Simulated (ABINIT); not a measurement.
**Beyond one shot: BaLiF3 (Pm-3m)**

Wanted: G0W0 and self-consistent gaps of BaLiF3 (Pm-3m), with the cost of the cycles.

Method: LDA and many-body steps on it, plane waves, in ABINIT 10.8.3.

## (1) The structure

It takes space group Pm-3m (No. 221, cubic). The conventional cell has a = 3.989 Å, b = 3.989 Å, c = 3.989 Å, α = 90.00°, β = 90.00°, γ = 90.00°. Nearest to Ba lie 12 F at 2.82 Å. Nearest to Li lie 6 F at 1.99 Å. Nearest to F lie 2 Li at 1.99 Å and 4 Ba at 2.82 Å. Farther neighbours and most contacts between anions are not listed.

The cell and positions are those that the Materials Project relaxed with its own functionals (PBE, PBE+U or r2SCAN), kept fixed. Spin-orbit coupling is left out unless a step names it.

## (2) Empty states on the mesh, 2×2×2 mesh, 47 bands

This step: ABINIT 10.8.3; DFT, LDA, plane waves, norm-conserving pseudopotentials.

The sums over transitions need many empty states on a uniform mesh; this step solves for them.

The input, run.abi:

```
acell 3*1.0 Angstrom
rprim 
  3.988581640000 0.000000000000 0.000000000000
  0.000000000000 3.988581640000 0.000000000000
  0.000000000000 0.000000000000 3.988581640000
ntypat 3
znucl 56 3 9
natom 5
typat 1 2 3 3 3
xred 
  0.000000000000 0.000000000000 0.000000000000
  0.500000000000 0.500000000000 0.500000000000
  0.000000000000 0.500000000000 0.500000000000
  0.500000000000 0.500000000000 0.000000000000
  0.500000000000 0.000000000000 0.500000000000
pp_dirpath "pseudos"
pseudos "Ba.upf, Li.upf, F.upf"
ecut 36
ngkpt 2 2 2
nshiftk 1
shiftk 0 0 0
kptopt 1
chksymbreak 0
iscf -2
irdden 1
istwfk *1
nband 47
nbdbuf 4
tolwfr 1e-09
nstep 60
prtvol 0
indata_prefix "in"
outdata_prefix "out"
tmpdata_prefix "tmp"
```

Started as:

```
> OMP_NUM_THREADS=1 mpirun -n 4 abinit run.abi > log
```

Numbers of over 12 decimals in the logs are rounded to 6 here.

Output:

```text
.Version 10.8.3 of ABINIT. v10.8.2 released Aug 2026.

 Symmetries : space group Pm -3 m (#221); Bravais cP (primitive cubic)
[... echo of the input left out ...]
== DATASET  1 ==================================================================
-   mpi_nproc: 4, omp_nthreads: 1 (-1 if OMP is not activated)

--- !DatasetInfo
iteration_state: {dtset: 1, }
dimensions: {natom: 5, nkpt: 4, mband: 47, nsppol: 1, nspinor: 1, nspden: 1, mpw: 4468, }
cutoff_energies: {ecut:  36.0, pawecutdg:  -1.0, }
[...]
0.66792    0.66792    0.67694    0.83125    0.83125    0.83125    0.84660    0.84660
   0.84660    0.86703    0.94439    0.94439    0.94439    0.99102    0.99102    1.09032
   1.09032    1.09032    1.21110    1.21110    1.30526    1.34524    1.34555
 prteigrs : prtvol=0 or 1, do not print more k-points.

== END DATASET(S) ==============================================================
================================================================================

 -outvars: echo values of variables after computation  --------
            nband          47
             nkpt           4
          spgroup         221
 [... the other variables as echoed above ...]

 Calculation completed.
```

The job ended after 7.5 s (4 MPI ranks of Arm Neoverse V2, shared host; peak memory 0.28 GiB; 30 s of CPU time).

Numbers from this step:

| Quantity | Value |
| --- | --- |
| gap | 6.550 eV |
| k of the valence top | 0, 0, 0 |
| k of the conduction bottom | 0, 0, 0 |
| least direct gap | 6.550 eV |
| k points computed | 4 |
| lowest point of the top converged band, above the valence top | 29.09 eV |

On this mesh the gap is 6.550 eV.

The density comes from a self-consistent run that is not shown.

## (3) Screening, 2×2×2 mesh, 43 bands, screening to 87.1 eV

The RPA dielectric matrix is built and inverted for each q.

This step: RPA screening on LDA, plane waves, norm-conserving pseudopotentials.

Changes to run.abi since step 2:

```diff
@@ -23,10 +23,11 @@
 chksymbreak 0
-iscf -2
-irdden 1
 istwfk *1
-nband 47
-nbdbuf 4
-tolwfr 1e-09
-nstep 60
-prtvol 0
+occopt 1
+irdwfk 1
+optdriver 3
+nband 43
+ecuteps 3.2
+inclvkb 2
+awtr 1
+symchi 1
 indata_prefix "in"
```

Output:

```text
.Version 10.8.3 of ABINIT. v10.8.2 released Aug 2026.

 Symmetries : space group Pm -3 m (#221); Bravais cP (primitive cubic)
[... echo of the input left out ...]
== DATASET  1 ==================================================================
-   mpi_nproc: 4, omp_nthreads: 1 (-1 if OMP is not activated)

--- !DatasetInfo
iteration_state: {dtset: 1, }
dimensions: {natom: 5, nkpt: 4, mband: 43, nsppol: 1, nspinor: 1, nspden: 1, mpw: 4468, }
cutoff_energies: {ecut:  36.0, pawecutdg:  -1.0, }
electrons: {nelect:   3.40000000E+01, charge:   0.00000000E+00, occopt:   1.00000000E+00, tsmear:   1.00000000E-02, }

 SCREENING: Calculation of the susceptibility and dielectric matrices

 Based on a program developped by R.W. Godby, V. Olevano, G. Onida, and L. Reining.
 Incorporated in ABINIT by V. Olevano, G.-M. Rignanese, and M. Torrent.
.Using double precision arithmetic ; gwpc =  8

[... cell and pseudopotentials left out ...]
--------------------------------------------------------------------------------

 ==== K-mesh for the wavefunctions ====
 Number of points in the irreducible wedge :     4
[... list of points left out ...]
 Together with 48 symmetry operations and time-reversal symmetry
 yields     8 points in the full Brillouin Zone.

 ==== Q-mesh for the screening function ====
 Number of points in the irreducible wedge :     4
[... list of points left out ...]
 Together with 48 symmetry operations and time-reversal symmetry
 yields     8 points in the full Brillouin Zone.

 setmesh: FFT mesh size selected  =    27x   27x   27
          total number of points  =        19683

 vcoul_init : cutoff-mode = AUXILIARY_FUNCTION
 q-points for optical limit:   1
     1)      0.000010    0.000020    0.000030

- screening: taking advantage of time-reversal symmetry
- Maximum band index for partially occupied states nbvw = 17
- Remaining bands to be divided among processors   nbcw = 26
- Number of bands treated by each node ~6

 Number of electrons calculated from density =   34.0000; Expected =   34.0000
 average of density, n =  0.079401
 r_s =    1.4433
 omega_plasma =   27.1812 [eV]

 calculating chi0 at frequencies [eV] :
  1    0.000000E+00    0.000000E+00
  2    0.000000E+00    2.718123E+01

--------------------------------------------------------------------------------
  q-point number  1        q = ( 0.000000, 0.000000, 0.000000) [r.l.u.]
--------------------------------------------------------------------------------
[... chi0 elements left out ...]
 For q-point:  0.000010 0.000020 0.000030
  dielectric constant =   2.6522
  dielectric constant without local fields =   2.8390

  Average fulfillment of the sum rule on Im[epsilon] for q-point    1 :     28.44  [%]
[... wings left out ...]
  q-point number  2        q = ( 0.500000, 0.000000, 0.000000) [r.l.u.]
--------------------------------------------------------------------------------
[... chi0 elements left out ...]
  Average fulfillment of the sum rule on Im[epsilon] for q-point    2 :     39.31  [%]

 [... 2 further q-points ...]
```

The job ended after 4.1 s (4 MPI ranks; peak memory 0.5 GiB).

This step gave:

* ε∞ with local fields, on this mesh, along the program's q direction: 2.652
* the same without local fields: 2.839
* plasma frequency: 27.18 eV
* plane waves in the screening matrix: 123

Local fields lower ε∞ by 7 %. On a Γ-centred mesh this coarse the value itself is usually too large, while a short band sum pulls it down.

## (4) G0W0

The self-energy is evaluated for the states that the input lists, and the levels follow from it, in one-shot runs by the linearised quasiparticle equation.

This step: G0W0 on LDA, plane waves, norm-conserving pseudopotentials.

Changes to run.abi since step 3:

```diff
@@ -26,8 +26,15 @@
 irdwfk 1
-optdriver 3
+optdriver 4
 nband 43
+gwcalctyp 0
+ecutsigx 36
+symsigma 1
+nkptgw 1
+kptgw 
+  0.0000000000 0.0000000000 0.0000000000
+bdgw 
+  15 19
 ecuteps 3.2
-inclvkb 2
-awtr 1
-symchi 1
+irdscr 1
+ppmodel 1
 indata_prefix "in"
```

Output:

```text
.Version 10.8.3 of ABINIT. v10.8.2 released Aug 2026.

 Symmetries : space group Pm -3 m (#221); Bravais cP (primitive cubic)
[... echo of the input left out ...]
== DATASET  1 ==================================================================
-   mpi_nproc: 4, omp_nthreads: 1 (-1 if OMP is not activated)

--- !DatasetInfo
iteration_state: {dtset: 1, }
dimensions: {natom: 5, nkpt: 4, mband: 43, nsppol: 1, nspinor: 1, nspden: 1, mpw: 4468, }
cutoff_energies: {ecut:  36.0, pawecutdg:  -1.0, }
electrons: {nelect:   3.40000000E+01, charge:   0.00000000E+00, occopt:   1.00000000E+00, tsmear:   1.00000000E-02, }

 SIGMA: Calculation of the GW corrections

 Based on a program developped by R.W. Godby, V. Olevano, G. Onida, and L. Reining.
 Incorporated in ABINIT by V. Olevano, G.-M. Rignanese, and M. Torrent.
.Using double precision arithmetic ; gwpc =  8

[... cell and pseudopotentials left out ...]
--------------------------------------------------------------------------------

 ==== K-mesh for the wavefunctions ====
 Number of points in the irreducible wedge :     4
[... list of points left out ...]
 Together with 48 symmetry operations and time-reversal symmetry
 yields     8 points in the full Brillouin Zone.

 ==== Q-mesh for screening function ====
 Number of points in the irreducible wedge :     4
[... list of points left out ...]
 Together with 48 symmetry operations and time-reversal symmetry
 yields     8 points in the full Brillouin Zone.

 vcoul_init : cutoff-mode = AUXILIARY_FUNCTION
 q-points for optical limit:   1
     1)      0.000010    0.000020    0.000030
 setmesh: FFT mesh size selected  =    45x   45x   45
          total number of points  =        91125

 Number of electrons calculated from density =   34.0000; Expected =   34.0000
 average of density, n =  0.079401
 r_s =    1.4433
 omega_plasma =   27.1812 [eV]

 === KS Band Gaps ===
  >>>> For spin  1
   Minimum direct gap =   6.5504 [eV], located at k-point      :   0.0000  0.0000  0.0000
   Fundamental gap    =   6.5504 [eV], Top of valence bands at :   0.0000  0.0000  0.0000
                                       Bottom of conduction at :   0.0000  0.0000  0.0000
 SIGMA fundamental parameters:
 PLASMON POLE MODEL  1
 number of plane-waves for SigmaX                 4385
 number of plane-waves for SigmaC and W            123
 number of plane-waves for wavefunctions          4385
 number of bands                                    43
 number of independent spin polarizations            1
 number of spinorial components                      1
 number of k-points in IBZ                           4
 number of q-points in IBZ                           4
 number of symmetry operations                      48
 number of k-points in BZ                            8
 number of q-points in BZ                            8
 number of frequencies for dSigma/dE                 9
 frequency step for dSigma/dE [eV]                0.25
 number of omega for Sigma on real axis              0
 max omega for Sigma on real axis  [eV]           0.00
 zcut for avoiding poles [eV]                     0.10

 EPSILON^-1 parameters (SCR file):
 dimension of the eps^-1 matrix on file            123
 dimension of the eps^-1 matrix used               123
 number of plane-waves for wavefunctions          4385
 number of bands                                    43
 number of q-points in IBZ                           4
 number of frequencies                               2
 number of real frequencies                          1
 number of imag frequencies                          1

 matrix elements of self-energy operator (all in [eV])

 Perturbative Calculation

--- !SelfEnergy_ee
iteration_state: {dtset: 1, }
kpoint     : [   0.000,    0.000,    0.000, ]
spin       : 1
KS_gap     :    6.550
QP_gap     :   10.292
Delta_QP_KS:    3.742
data: !SigmaeeData |
     Band     E0 <VxcDFT>   SigX SigC(E0)      Z dSigC/dE  Sig(E)    E-E0       E
       15   1.789 -22.500 -29.824   5.388   0.804  -0.244 -24.056  -1.556   0.233
       16   1.789 -22.500 -29.824   5.388   0.804  -0.244 -24.056  -1.556   0.233
       17   1.789 -22.500 -29.824   5.388   0.804  -0.244 -24.056  -1.556   0.233
       18   8.340 -10.222  -4.967  -2.775   0.881  -0.135  -8.037   2.185  10.525
       19   8.340 -10.222  -4.967  -2.775   0.881  -0.135  -8.037   2.185  10.525

== END DATASET(S) ==============================================================
================================================================================

 -outvars: echo values of variables after computation  --------
           etotal      0.0000000000E+00
            nband          43
             nkpt           4
          spgroup         221
 [... the other variables as echoed above ...]

 Calculation completed.
```

Elapsed: 2.8 s, on 4 MPI ranks; peak memory 0.16 GiB.

This step gave:

```
G0W0 gap on the points computed              : 10.29 eV
starting gap on the mesh                     : 6.550 eV
k of the valence top                         : 0, 0, 0
k of the conduction bottom                   : 0, 0, 0
Z at the valence top                         : 0.804
Z at the conduction bottom                   : 0.881
least direct G0W0 gap on the computed points : 10.29 eV
```

The gap on the mesh goes from 6.55 eV to 10.29 eV, a correction of +3.74 eV.

## (5) QSGW, cycle 1

This step: QSGW on LDA, plane waves, norm-conserving pseudopotentials.

Changes to run.abi since step 4:

```diff
@@ -28,10 +28,16 @@
 nband 43
-gwcalctyp 0
+gwcalctyp 28
 ecutsigx 36
-symsigma 1
-nkptgw 1
+symsigma 0
+nkptgw 4
 kptgw 
   0.0000000000 0.0000000000 0.0000000000
+  0.5000000000 0.0000000000 0.0000000000
+  0.5000000000 0.5000000000 0.0000000000
+  0.5000000000 0.5000000000 0.5000000000
 bdgw 
-  15 19
+  6 26
+  6 26
+  6 26
+  6 26
 ecuteps 3.2
```

Output:

```text
.Version 10.8.3 of ABINIT. v10.8.2 released Aug 2026.

 Symmetries : space group Pm -3 m (#221); Bravais cP (primitive cubic)
[... echo of the input left out ...]
== DATASET  1 ==================================================================
-   mpi_nproc: 4, omp_nthreads: 1 (-1 if OMP is not activated)

--- !DatasetInfo
iteration_state: {dtset: 1, }
dimensions: {natom: 5, nkpt: 4, mband: 43, nsppol: 1, nspinor: 1, nspden: 1, mpw: 4468, }
cutoff_energies: {ecut:  36.0, pawecutdg:  -1.0, }
electrons: {nelect:   3.40000000E+01, charge:   0.00000000E+00, occopt:   1.00000000E+00, tsmear:   1.00000000E-02, }

 SIGMA: Calculation of the GW corrections

 Based on a program developped by R.W. Godby, V. Olevano, G. Onida, and L. Reining.
 Incorporated in ABINIT by V. Olevano, G.-M. Rignanese, and M. Torrent.
.Using double precision arithmetic ; gwpc =  8

[... cell and pseudopotentials left out ...]
--------------------------------------------------------------------------------

 ==== K-mesh for the wavefunctions ====
 Number of points in the irreducible wedge :     4
[... list of points left out ...]
 Together with 48 symmetry operations and time-reversal symmetry
 yields     8 points in the full Brillouin Zone.

 ==== Q-mesh for screening function ====
 Number of points in the irreducible wedge :     4
[... list of points left out ...]
 Together with 48 symmetry operations and time-reversal symmetry
 yields     8 points in the full Brillouin Zone.

 vcoul_init : cutoff-mode = AUXILIARY_FUNCTION
 q-points for optical limit:   1
     1)      0.000010    0.000020    0.000030
 setmesh: FFT mesh size selected  =    45x   45x   45
          total number of points  =        91125

 Number of electrons calculated from density =   34.0000; Expected =   34.0000
[...]
--- !SelfEnergy_ee
iteration_state: {dtset: 1, }
kpoint     : [   0.500,    0.500,    0.000, ]
spin       : 1
KS_gap     :    9.012
QP_gap     :   13.840
Delta_QP_KS:    4.828
data: !SigmaeeData |
     Band     E_DFT   <VxcDFT>   E(N-1)  <Hhartree>   SigX  SigC[E(N-1)]    Z     dSigC/dE  Sig[E(N)]  DeltaE  E(N)_pert E(N)_diago
[...]
--- !SelfEnergy_ee
iteration_state: {dtset: 1, }
kpoint     : [   0.500,    0.500,    0.500, ]
spin       : 1
KS_gap     :    8.120
QP_gap     :   12.819
Delta_QP_KS:    4.699
data: !SigmaeeData |
     Band     E_DFT   <VxcDFT>   E(N-1)  <Hhartree>   SigX  SigC[E(N-1)]    Z     dSigC/dE  Sig[E(N)]  DeltaE  E(N)_pert E(N)_diago
[...]
25    17.306   -12.251    17.306    29.557    -5.674    -3.307     1.000     0.000    -8.981     3.270    20.577    20.577
       26    17.306   -12.251    17.306    29.557    -5.674    -3.307     1.000     0.000    -8.981     3.270    20.577    20.578

 New Fermi energy :        1.962684E-01 Ha ,    5.340736E+00 eV

 === QP Band Gaps ===
  >>>> For spin  1
   Minimum direct gap =  10.9582 [eV], located at k-point      :   0.0000  0.0000  0.0000
   Fundamental gap    =  10.9582 [eV], Top of valence bands at :   0.0000  0.0000  0.0000
                                       Bottom of conduction at :   0.0000  0.0000  0.0000

 writing QP data on file : out_QPS

 Convergence of QP corrections
 >>>>> For spin  1 <<<<<
.  kptgw no:  1; Maximum DeltaE = (   2.481  -0.000) for band index: 19
.  kptgw no:  2; Maximum DeltaE = (   2.740  -0.000) for band index: 19
.  kptgw no:  3; Maximum DeltaE = (   3.163   0.000) for band index: 20
.  kptgw no:  4; Maximum DeltaE = (   2.746  -0.000) for band index: 18

== END DATASET(S) ==============================================================
================================================================================

 -outvars: echo values of variables after computation  --------
           etotal      0.0000000000E+00
            nband          43
             nkpt           4
          spgroup         221
 [... the other variables as echoed above ...]

 Calculation completed.
```

Elapsed: 9.5 s, on 4 MPI ranks; peak memory 1.1 GiB; 38 s of CPU time.

Numbers from this step:

```yaml
quasiparticle_gap_on_the_mesh: 10.96 eV
gap_of_the_density_functional_on_the_mesh: 6.550 eV
k_of_the_valence_top: 0, 0, 0
k_of_the_conduction_bottom: 0, 0, 0
z_at_the_valence_top: 1
z_at_the_conduction_bottom: 1
least_direct_quasiparticle_gap_on_the_computed_points: 10.96 eV
```

Against G0W0 in ABINIT (2×2×2 mesh, 43 bands, screening to 87.1 eV, Godby-Needs plasmon pole), the gap moves by +0.666 eV.

(Continued in part 2 of 3.)

[Paths, hosts, dates, memory and timing lines, banners, echoed tables and standing remarks are left out of the program output.]

[Logs are printed without paths, hosts, clocks, repeated set-up lines and the standing remarks that a program may print on its own settings, such as how far it seeks lower states.]

[Runs of the session that timed out or met a known fault of the program may be left out.]

[Hosts, paths, dates, database ids (printed as entryN), source tags and the programs' standing remarks are cut or masked in the printed files.]

[G0W0 gaps are taken among the corrected bands and points alone; a level outside them can change the order at an edge.]

[Where the unnamed code stands beside ABINIT at settings called matched, ABINIT's density can come from a denser mesh and the files from another edition; pairs whose starting gaps differed by over 0.03 eV were left out, so agreement reads better than it is.]
